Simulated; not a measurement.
## NaVS2: parallel and opposed starts

A self-consistent run ends on one state, which hangs on the start. Several orders of NaVS2 are therefore started and their energies compared.

Main program and level: unnamed code; PBEsol with U = 3.2 eV on V d; plane-wave spin-polarised DFT, collinear, PAW, self-consistent single point; PAW set soft_1.

**1. Starting point**

Symmetry: R-3m, No. 166, trigonal system. Conventional cell: a = 3.599 Å, b = 3.599 Å, c = 19.383 Å, α = 90.00°, β = 90.00°, γ = 120.00°. Nearest to Na lie 6 S at 2.81 Å. V has 6 S at 2.47 Å nearest. Nearest to S lie 3 V at 2.47 Å and 3 Na at 2.81 Å. Farther neighbours and most contacts between anions are not listed.

**2. Run 1 (ferro +)**

The first start has every moment pointing the same way.

File input.yaml:

```yaml
crystal:
  lattice:
    - [1.7993010104, 1.0388269227, 6.4610546979]
    - [-1.7993010104, 1.0388269227, 6.4610546979]
    - [0.0, -2.0776538454, 6.4610546979]
  atoms:
    - { symbol: Na, position: [0.5, 0.5, 0.5] }
    - { symbol: V, position: [0.0, 0.0, 0.0], spin: 2.0 }
    - { symbol: S, position: [0.26437887, 0.26437887, 0.26437887] }
    - { symbol: S, position: [0.73562113, 0.73562113, 0.73562113] }
magnetization:
  spin_polarized: true
kpoints:
  mp_grid: { grid: [10, 10, 10] }
hamiltonian:
  xc: pbesol
  hubbard:
    sites: [{ species: V, l: d, u_eff: 3.2 }]
    projectors: ortho-atomic
  pseudopotentials: { kind: paw, paw: { folder: soft_1 }, xc_functional: pbe }
scf:
  occupations: { method: fermi_dirac, width: 0.05 }
checkpoint:
  write: ground.run
  compress: false
  write_wavefunctions: false
  write_every: 100000
```

Launch:

```sh
dft run input.yaml --threads 4 --pin off --max-ram 8192MiB --backend cpu --events-out ev --progress --plain --runs-dir out
```

Numbers of over 12 decimals in the logs are rounded to 6 here.

What it wrote:

```text
basis.fft_grid_basis auto: the FFT boxes are laid along the combinations [[1, 0, -1], [0, 1, -1], [0, 0, 1]] of the cell's own vectors, 3.599, 3.599 and 6.787 Å long. The dense box has 25×25×48 points. Along the cell's own vectors, as sized, it would have 48×48×48, 3.69 times as many. Of the 12 symmetry operations that the crystal satisfies within crystal.symmetry.tolerance (time reversal apart; of a slab, those that [...]
Engine: dft, x86_64-unknown-linux-gnu
Pseudopotentials: kind: paw
Pseudopotential: Na, paw, valence charge 9, recommended cutoff 420 eV (normal), soft_1/Na.paw
Pseudopotential: V, paw, valence charge 13, recommended cutoff 420 eV (normal), soft_1/V.paw
Pseudopotential: S, paw, valence charge 6, recommended cutoff 420 eV (normal), soft_1/S.paw
Functional definition: PBEsol
  exchange = pbesol_x
  correlation = pbesol_c
Crystal: 4 atoms, lattice volume = 72.461 Å³
Basis set: ecut = 420 eV, 1407 PW (Γ), FFT grids on a1−a3, a2−a3, a3
Bands: 22, of which v1, the nominal top of the filled ones, is band 17 counted from 1 (16 counted from 0)
Symmetry: 12 space group operations
Space group: R-3m (ITA 166), of the structure as read, at distance tolerance 4.2e-5 Å
Magnetic group: BNS 166.97 (UNI 1327), of the structure as read, at distance tolerance 4.2e-5 Å
k-points: 116 of 1000
Non-local potential: Na, projectors of the file, l = 0: 3, l = 1: 2, l = 2: 1
Non-local potential: V, projectors of the file, l = 0: 3, l = 1: 2, l = 2: 3, l = 3: 1
Non-local potential: S, projectors of the file, l = 0: 2, l = 1: 2, l = 2: 1
PAW form: soft (Blöchl's): semilocal exchange-correlation on the pseudo side does not see the compensation charge
PAW frozen core: Na, regenerated for the run's functional, and the local potential with it (the file was generated under x = pbe(κ = 0.804, μ = 0.219515), c = pbe(β = 0.066725))
PAW frozen core: V, regenerated for the run's functional, and the local potential with it (the file was generated under x = pbe(κ = 0.804, μ = 0.219515), c = pbe(β = 0.066725))
PAW frozen core: S, regenerated for the run's functional, and the local potential with it (the file was generated under x = pbe(κ = 0.804, μ = 0.219515), c = pbe(β = 0.066725))
PAW one-centre angular grid: Na, 110 points (default); XC on 64 Gauss nodes
PAW one-centre angular grid: V, 590 points (default); XC on 64 Gauss nodes
PAW one-centre angular grid: S, 110 points (default); XC on 64 Gauss nodes
Initial density: superposition of atomic densities (chi_scale 0.1, normalization cell, long waves kept (reshape's long-wave potential 0.16 eV rms))
Starting moments: Σ|m| = 2 μB on 1 of 4 sites
Initial wavefunctions: pseudopotential atomic-orbital guess
Functional: x = pbesol(κ = 0.804, μ = 0.123457), c = pbesol(β = 0.046)
SCF iter   1: F=—  HF=-6132.536027 eV  |F-HF|=—  |Δ(HF+E_count)|=         —  Δρ=2.78e-2 (↑2.78e-2 ↓2.72e-2)  dr2=2.05e0  dr2_m=1.18e-1  M=2.000 μB ∫|m|=2.427 μB  β_m=1.00  ethr=3.10e-3  ⟨swp⟩=5.9  Hψ=24325  notcnv=0
preconditioner: auto → Kerker (q_TF=auto, 2.405 Å⁻¹)  [metal: Δε(μ)=0.001 eV  Ē_g=7.832 eV  σ=0.050 eV  W_gap=0.01  n_scr=22 (ndim 8)  ℏωp=18.5 eV  f_vac=0.000  D(μ)=5.52/eV (n_scr^D=60)]
spin=Collinear: Kerker preconditioning applied to the charge; magnetization (m = ρ↑ − ρ↓) channel mixes plain (no charge-response kernel on spin).
SCF iter   2: F=—  HF=-6132.565453 eV  |F-HF|=—  |Δ(HF+E_count)|=   2.94e-2  Δρ=1.78e-2 (↑1.78e-2 ↓1.62e-2)  dr2=9.44e-1  dr2_m=1.50e-2  M=2.000 μB ∫|m|=2.690 μB  β_m=1.00  ethr=3.10e-3  ⟨swp⟩=2.5  Hψ=8666  notcnv=0  defer=124
SCF iter   3: F=—  HF=-6132.438086 eV  |F-HF|=—  |Δ(HF+E_count)|=   1.27e-1  Δρ=7.25e-3 (↑7.25e-3 ↓6.31e-3)  dr2=2.59e-1  dr2_m=1.85e-3  M=2.000 μB ∫|m|=2.776 μB  β_m=1.00  ethr=2.78e-3  ⟨swp⟩=2.1  Hψ=8906  notcnv=0  defer=123
SCF iter   4: F=—  HF=-6132.453346 eV  |F-HF|=—  |Δ(HF+E_count)|=   1.53e-2  Δρ=5.07e-3 (↑5.07e-3 ↓4.89e-3)  dr2=7.28e-2  dr2_m=4.54e-4  M=2.000 μB ∫|m|=2.794 μB  β_m=1.00  ethr=7.63e-4  ⟨swp⟩=2.4  Hψ=9580  notcnv=0  defer=125
SCF iter   5: F=—  HF=-6132.474925 eV  |F-HF|=—  |Δ(HF+E_count)|=   2.16e-2  Δρ=2.12e-3 (↑2.12e-3 ↓1.82e-3)  dr2=6.61e-3  dr2_m=4.91e-4  M=2.000 μB ∫|m|=2.824 μB  β_m=1.00  ethr=2.14e-4  ⟨swp⟩=2.5  Hψ=10196  notcnv=0  defer=119
SCF iter   6: F=—  HF=-6132.504847 eV  |F-HF|=—  |Δ(HF+E_count)|=   2.99e-2  Δρ=2.27e-3 (↑2.27e-3 ↓1.36e-3)  dr2=4.38e-3  dr2_m=5.58e-4  M=2.000 μB ∫|m|=2.821 μB  β_m=1.00  ethr=1.94e-5  ⟨swp⟩=2.1  Hψ=6060  notcnv=0  defer=117
SCF iter   7: F=—  HF=-6132.527259 eV  |F-HF|=—  |Δ(HF+E_count)|=   2.24e-2  Δρ=2.73e-3 (↑2.73e-3 ↓6.36e-4)  dr2=3.56e-3  dr2_m=1.04e-3  M=2.000 μB ∫|m|=2.795 μB  β_m=0.30  ethr=1.29e-5  ⟨swp⟩=2.0  Hψ=9721  notcnv=0  defer=117
SCF iter   8: F=—  HF=-6132.545826 eV  |F-HF|=—  |Δ(HF+E_count)|=   1.86e-2  Δρ=2.70e-3 (↑2.70e-3 ↓9.83e-4)  dr2=4.17e-3  dr2_m=1.56e-3  M=2.000 μB ∫|m|=2.812 μB  β_m=1.00  ethr=1.05e-5  ⟨swp⟩=2.0  Hψ=9877  notcnv=0  defer=117
SCF iter   9: F=—  HF=-6132.563693 eV  |F-HF|=—  |Δ(HF+E_count)|=   1.79e-2  Δρ=3.42e-3 (↑3.42e-3 ↓7.75e-4)  dr2=2.63e-3  dr2_m=2.08e-3  M=2.000 μB ∫|m|=2.772 μB  β_m=0.30  ethr=1.05e-5  ⟨swp⟩=1.7  Hψ=7188  notcnv=0  defer=117
SCF iter  10: F=—  HF=-6132.590440 eV  |F-HF|=—  |Δ(HF+E_count)|=   2.67e-2  Δρ=7.39e-3 (↑7.39e-3 ↓9.33e-4)  dr2=1.51e-2  dr2_m=8.64e-3  M=2.000 μB ∫|m|=2.716 μB  β_m=0.30  ethr=7.73e-6  ⟨swp⟩=1.4  Hψ=5417  notcnv=0  defer=117
[...]
spin-set hold released at iteration 15 (site moments' squared step at or under half its running peak, from the soft ceiling on): the magnetisation degrees of freedom join the quasi-Newton model from the next iteration; the mixer history was flushed
[...]
SCF iter  19: F=—  HF=-6132.912084 eV  |F-HF|=—  |Δ(HF+E_count)|=   9.60e-4  Δρ=3.66e-4 (↑3.66e-4 ↓1.21e-4)  dr2=1.85e-4  dr2_m=1.97e-5  M=2.000 μB ∫|m|=2.317 μB  β_m=0.90  ethr=2.35e-6  ⟨swp⟩=2.1  Hψ=8645  notcnv=0  defer=116
SCF iter  20: F=—  HF=-6132.912123 eV  |F-HF|=—  |Δ(HF+E_count)|=   3.96e-5  Δρ=4.24e-5 (↑4.24e-5 ↓3.08e-5)  dr2=6.99e-6  dr2_m=2.82e-7  M=2.000 μB ∫|m|=2.315 μB  β_m=0.95  ethr=5.43e-7  ⟨swp⟩=2.1  Hψ=7229  notcnv=0  defer=116
SCF iter  21: F=—  HF=-6132.912124 eV  |F-HF|=—  |Δ(HF+E_count)|=   7.71e-7  Δρ=1.69e-5 (↑1.69e-5 ↓1.49e-5)  dr2=1.53e-6  dr2_m=3.98e-9  M=2.000 μB ∫|m|=2.315 μB  β_m=0.98  ethr=2.06e-8  ⟨swp⟩=2.3  Hψ=6937  notcnv=0  defer=116
SCF iter  22: F=—  HF=-6132.912124 eV  |F-HF|=—  |Δ(HF+E_count)|=   2.51e-7  Δρ=7.18e-6 (↑7.18e-6 ↓5.59e-6)  dr2=3.33e-7  dr2_m=1.76e-9  M=2.000 μB ∫|m|=2.315 μB  β_m=0.99  ethr=4.49e-9  ⟨swp⟩=2.0  Hψ=6590  notcnv=0  defer=116
SCF iter  23: F=-6132.912124 eV  HF=-6132.912124 eV  |F-HF|=4.44e-8  |Δ(HF+E_count)|=   4.66e-8  Δρ=3.59e-6 (↑3.59e-6 ↓2.49e-6)  dr2=5.32e-8  dr2_m=6.26e-10  M=2.000 μB ∫|m|=2.315 μB  ethr=2.94e-10  ⟨swp⟩=1.6  Hψ=12233  notcnv=0
SCF 1 converged in 23 iterations: F = -6132.912124 eV  dr2 = 5.32e-8
  greatest PAW one-centre occupation: 1.000 electrons in one spin orbital (limit 2), on the V atom at site 1 (counted from 0), in its partial waves of l = 0
Symmetry: 4 space group operations
k-points: 282 of 1000
Initial density: read from a saved state, or passed on in memory by an earlier SCF of this step, an earlier step, the calling program or the single point that the run made first
Starting moments: Σ|m| = 2 μB on 1 of 4 sites; this step starts from the density that it was given
Initial wavefunctions: those read from a saved state, or passed on in memory by an earlier step or the calling program
iter 1 solved again at ethr=1.56e-10 eV; its pass at ethr=2.94e-6 eV (dr2=5.30e-8 eV) is discarded
SCF iter   1: F=—  HF=-6132.912124 eV  |F-HF|=—  |Δ(HF+E_count)|=         —  Δρ=3.60e-6 (↑3.60e-6 ↓2.50e-6)  dr2=5.26e-8  dr2_m=6.25e-10  M=2.000 μB ∫|m|=2.315 μB  ethr=1.56e-10  ⟨swp⟩=1.0  Hψ=72198  notcnv=0
preconditioner: auto → Resta (q_TF=auto, 2.405 Å⁻¹)  ε∞=6.3  [insulator: Δε(μ)=1.272 eV  Ē_g=8.044 eV  σ=0.050 eV  W_gap=1.00  n_scr=22 (ndim 8)  ℏωp=18.5 eV  f_vac=0.002  D(μ)=0.00/eV (n_scr^D=0)  ε∞_Penn≈6.3]
spin=Collinear: Resta preconditioning applied to the charge; magnetization (m = ρ↑ − ρ↓) channel mixes plain (no charge-response kernel on spin).
SCF iter   2: F=—  HF=-6132.912122 eV  |F-HF|=—  |Δ(HF+E_count)|=   1.21e-6  Δρ=3.00e-5 (↑3.00e-5 ↓1.49e-5)  dr2=9.06e-7  dr2_m=1.11e-7  M=2.000 μB ∫|m|=2.315 μB  ethr=2.94e-6  ⟨swp⟩=1.0  Hψ=54110  notcnv=0
SCF iter   3: F=—  HF=-6132.912123 eV  |F-HF|=—  |Δ(HF+E_count)|=   9.77e-7  Δρ=5.16e-6 (↑5.16e-6 ↓2.47e-6)  dr2=8.43e-8  dr2_m=2.21e-9  M=2.000 μB ∫|m|=2.315 μB  ethr=2.94e-10  ⟨swp⟩=2.0  Hψ=31215  notcnv=0
SCF iter   4: F=-6132.912124 eV  HF=-6132.912124 eV  |F-HF|=6.00e-10  |Δ(HF+E_count)|=   2.29e-7  Δρ=7.02e-7 (↑7.02e-7 ↓5.64e-7)  dr2=7.86e-10  dr2_m=8.05e-11  M=2.000 μB ∫|m|=2.315 μB  ethr=2.94e-10  ⟨swp⟩=1.0  Hψ=27072  notcnv=0
an SCF along what the orbitals of the run's state read of its open shells (or to have them read: on a GPU, or by another smearing), with 8 of the crystal's symmetry operations given up (282 k-points in place of 116), reached no lower state that the run goes on to. This is no proof of a minimum
SCF converged after 23 iterations
Magnetization: 2.0000 μB (18.0000 up, 16.0000 down)
Absolute magnetization: 2.3146 μB (∫|ρ↑−ρ↓|, with the PAW one-centre terms)
Spin contamination: 0.0424 ħ² per cell (⟨S²⟩ above its minimum at these occupations)
Per-site moments (μB) at R_I (Å): [(-0.0036592, 1.159688), (1.826567, 1.019053), (-0.057387, 1.019053), (-0.057387, 1.019053)]
Free energy (F): -6132.912124 eV
Harris-Foulkes:  -6132.912124 eV  (|F-HF|=4.44e-8)
Internal energy: -6132.912123 eV  (E = F + TS)
E sigma→0 (E₀):  -6132.912123 eV
Entropy (-TS):   -0.000000 eV (-0.000 meV/atom)
Fermi energy:    7.652608 eV
--- Per-component energies (eV) ---
  E_band       = -432.944032
  E_kinetic    = 620.529595
  E_local      = -3152.926093  (includes V_loc(G=0)·N_el)
  E_nonlocal   = 430.610681
  E_hartree    = 1178.394131
  E_xc         = -327.358178
  E_vxc        = -358.200785  (∫ρ·V_xc dr)
  E_hubbard    = 1.832992  (on-site DFT+U / exact-exchange correction)
  E_vhub       = -1.931401  (the Hubbard potential's part of the band-sum identity)
  E_paw        = -2566.911190  (= ΣΔE_a)
  E_vpaw       = -327.822988  (= ΣTr[D̂ρ^β])
  E_aug_tail   = 0.001101  (compensation charges beyond the density's cutoff)
  E_ewald      = -2317.413434
  E_core_change = 0.328272  (= ΣΔE_core)
  E_smearing   = -0.000000  (= −TS)
  E_closure    = 0.000000  (closes the sum)
  Σ components = -6132.912124   (vs F -6132.912124, Δ=0.00e0)
Occupation matrices written to <dir>
```

The job ended after 35 s (4 threads of Intel Xeon Platinum 8488C (Sapphire Rapids), shared host; peak memory 2.2 GiB).

Site moment by atom:

| atom | site moment (μB) |
| --- | --- |
| Na1 | 0.00 |
| V2 | 1.83 |
| S3 | -0.06 |
| S4 | -0.06 |

The run ends ferromagnetic, with moments up to 1.83 μB.

**3. Run 2 (antiferro q=(0,0,1/2) +−)**

Wavevectors q are in fractions of the reciprocal vectors of the first cell as typed.

Opposed moments come next; the k mesh has the same density, so that energies compare.

To compare like with like, the orbital state of the lowest run so far is carried over.

The cell is doubled to 8 atoms to hold this order.

File input.yaml:

```yaml
crystal:
  lattice:
    - [1.7993010104, 1.0388269227, 6.4610546979]
    - [-1.7993010104, 1.0388269227, 6.4610546979]
    - [0.0, -4.1553076908, 12.9221093958]
  atoms:
    - { symbol: Na, position: [0.5, 0.5, 0.25] }
    - { symbol: Na, position: [0.5, 0.5, 0.75] }
    - { symbol: V, position: [0.0, 0.0, 0.0], spin: 2.0 }
    - { symbol: V, position: [0.0, 0.0, 0.5], spin: -2.0 }
    - { symbol: S, position: [0.26437887, 0.26437887, 0.132189435] }
    - { symbol: S, position: [0.26437887, 0.26437887, 0.632189435] }
    - { symbol: S, position: [0.73562113, 0.73562113, 0.367810565] }
    - { symbol: S, position: [0.73562113, 0.73562113, 0.867810565] }
magnetization:
  spin_polarized: true
kpoints:
  mp_grid: { grid: [10, 10, 5] }
hamiltonian:
  xc: pbesol
  hubbard:
    occupation_matrices:
      a1_more:
        matrix:
          - [0.1094, 0.0, 0.0, 0.0, 0.0]
          - [0.0, 0.6432, 0.0, 0.0, 0.3023]
          - [0.0, 0.0, 0.6432, 0.3023, 0.0]
          - [0.0, 0.0, 0.3023, 0.7114, 0.0]
          - [0.0, 0.3023, 0.0, 0.0, 0.7114]
      a1_less:
        matrix:
          - [0.0672, 0.0, 0.0, 0.0, 0.0]
          - [0.0, 0.1854, 0.0, 0.0, -0.0909]
          - [0.0, 0.0, 0.1854, -0.0909, 0.0]
          - [0.0, 0.0, -0.0909, 0.1208, 0.0]
          - [0.0, -0.0909, 0.0, 0.0, 0.1208]
    sites:
      - { site: 2, l: d, u_eff: 3.2, starting_ns: [{ spin: up, occupation_matrix: a1_more }, { spin: down, occupation_matrix: a1_less }] }
      - { site: 3, l: d, u_eff: 3.2, starting_ns: [{ spin: up, occupation_matrix: a1_less }, { spin: down, occupation_matrix: a1_more }] }
    projectors: ortho-atomic
  pseudopotentials: { kind: paw, paw: { folder: soft_1 }, xc_functional: pbe }
scf:
  occupations: { method: fermi_dirac, width: 0.05 }
  lower_state_search: "off"
checkpoint:
  write: ground.run
  compress: false
  write_wavefunctions: false
  write_every: 100000
```

What it wrote:

```text
[...]
Crystal: 8 atoms, lattice volume = 144.921 Å³
Basis set: ecut = 420 eV, 2815 PW (Γ)
Bands: 44, of which v1, the nominal top of the filled ones, is band 34 counted from 1 (33 counted from 0)
[... 1 set-up line left out ...]
[...]
k-points: 141 of 500
[...]
Starting moments: Σ|m| = 4 μB on 2 of 8 sites
Starting magnetic order: antiferromagnet; a translation exchanges its spin sublattices: spin-degenerate at every k-point
[...]
SCF iter   1: F=—  HF=-12266.494495 eV  |F-HF|=—  |Δ(HF+E_count)|=         —  Δρ=3.63e-2 (↑3.63e-2 ↓3.63e-2)  dr2=4.55e0  dr2_m=6.20e-1  M=0.000 μB ∫|m|=4.359 μB  β_m=1.00  ethr=3.10e-3  ⟨swp⟩=6.9  Hψ=25544  notcnv=0  defer=17
[...]
SCF iter   5: F=—  HF=-12265.772382 eV  |F-HF|=—  |Δ(HF+E_count)|=   1.99e-2  Δρ=1.22e-3 (↑1.22e-3 ↓1.22e-3)  dr2=5.69e-3  dr2_m=2.70e-4  M=0.000 μB ∫|m|=4.569 μB  β_m=0.30  ethr=7.02e-5  ⟨swp⟩=2.0  Hψ=11735  notcnv=0  defer=257
[...]
spin-set hold released at iteration 5 (site moments contracting): the magnetisation degrees of freedom join the quasi-Newton model from the next iteration; the mixer history was flushed
SCF iter   6: F=—  HF=-12265.788886 eV  |F-HF|=—  |Δ(HF+E_count)|=   1.65e-2  Δρ=9.73e-4 (↑9.73e-4 ↓9.73e-4)  dr2=2.39e-3  dr2_m=3.64e-4  M=0.000 μB ∫|m|=4.555 μB  β_m=0.65  ethr=8.36e-6  ⟨swp⟩=1.7  Hψ=6430  notcnv=0  defer=253
[...]
SCF iter  19: F=-12265.810002 eV  HF=-12265.810002 eV  |F-HF|=2.90e-9  |Δ(HF+E_count)|=   2.08e-6  Δρ=3.52e-6 (↑3.52e-6 ↓3.52e-6)  dr2=2.83e-8  dr2_m=6.30e-9  M=0.000 μB ∫|m|=4.495 μB  ethr=1.47e-10  ⟨swp⟩=1.8  Hψ=19749  notcnv=0
SCF 1 converged in 19 iterations: F = -12265.810002 eV  dr2 = 2.83e-8
[...]
SCF converged after 19 iterations
Magnetization: 0.0000 μB (34.0000 up, 34.0000 down)
Absolute magnetization: 4.4911 μB (∫|ρ↑−ρ↓|, with the PAW one-centre terms)
[...]
Per-site moments (μB) at R_I (Å): [(-8.43115434197776e-17, 1.159688), (5.115817094788496e-18, 1.159688), (1.776466, 1.019053), (-1.776466, 1.019053), (-0.018463, 1.019053), (0.018463, 1.019053), (0.018463, 1.019053), (-0.018463, 1.019053)]
Free energy (F): -12265.810002 eV
[...]
Internal energy: -12265.810001 eV  (E = F + TS)
E sigma→0 (E₀):  -12265.810001 eV
Entropy (-TS):   -0.000000 eV (-0.000 meV/atom)
Fermi energy:    7.647585 eV
[...]
--- Specified on-site occupations, and those of the state reported ---
  electrons in the specified blocks: 6.9964 specified, 6.9935 found
  site 3 (l=d) ↓: largest change of an orbital's occupation 0.1005; electrons 2.8186 specified, 2.7905 found; spectral distance 0.0171
  site 2 (l=d) ↑: largest change of an orbital's occupation 0.1005; electrons 2.8186 specified, 2.7905 found; spectral distance 0.0171
[...]
Occupation matrices written to <dir>
```

It took 16 s on 4 threads; peak memory 1.6 GiB; 63 s of CPU time.

Site moment by atom:

```csv
atom,site moment (μB)
Na1,0.00
Na2,0.00
V3,1.78
V4,-1.78
S5,-0.02
S6,0.02
S7,0.02
S8,-0.02
```

The run ends antiferromagnetic, with moments up to 1.78 μB, 1.78 meV an atom above the first run in free energy.

**4. The states side by side**

Lowest of the starts tried; no proof of the ground state. Ranking, by row:

```
             typed order        final state  order kept  energy over the lowest (meV an atom)  energy (meV a magnetic atom)  largest moment (μB)  net moment (μB a cell)  atoms
                 ferro +      ferromagnetic         yes                                     0                             0                1.827                       2      4
antiferro q=(0,0,1/2) +-  antiferromagnetic         yes                                 1.781                         7.123                1.776                       0      8
```

**5. What came out**

```
lowest state found                : ferromagnetic (typed ferro +)
largest site moment in that state : 1.83 μB
net moment a cell in that state   : 2 μB
next state                        : antiferromagnetic, 7.12 meV a magnetic atom higher
```

Of the runs that finished, the ferromagnetic state from the start «ferro +» lies lowest, with moments up to 1.83 μB, 7.1 meV a magnetic atom below the next, an antiferromagnetic state. The moments on V change by no more than 3 % between the orders, so they keep their size. A coupling run on the lowest state with moments reads a negative rotation (-2.1 meV a cell at q = (0.40, -0.50, -0.40) of its cell, a point of a coarse mesh), so another order, collinear or not, may lie lower; for orders in the ranking the self-consistent energies outweigh this reading.

**Limits.** Only the starts of this study were tried; further patterns, canted and longer-period orders are not in the ranking. The cell is a computed entry of a database, at its computed volume; whether it is the phase that this substance takes at low temperature was not checked, so the results belong to this structure alone.

[Logs and program files are shortened in this print: banners, set-up blocks, solver, clock and traceback lines can be left out without a mark of their own.]

[Logs are printed without paths, hosts, clocks, repeated set-up lines and the standing remarks that a program may print on its own settings, such as how far it seeks lower states.]

[Hosts, paths, dates, database ids (printed as entryN), source tags and the programs' standing remarks are cut or masked in the printed files.]

[Where a cell is said to come from a database of computed structures, the database is the Materials Project.]
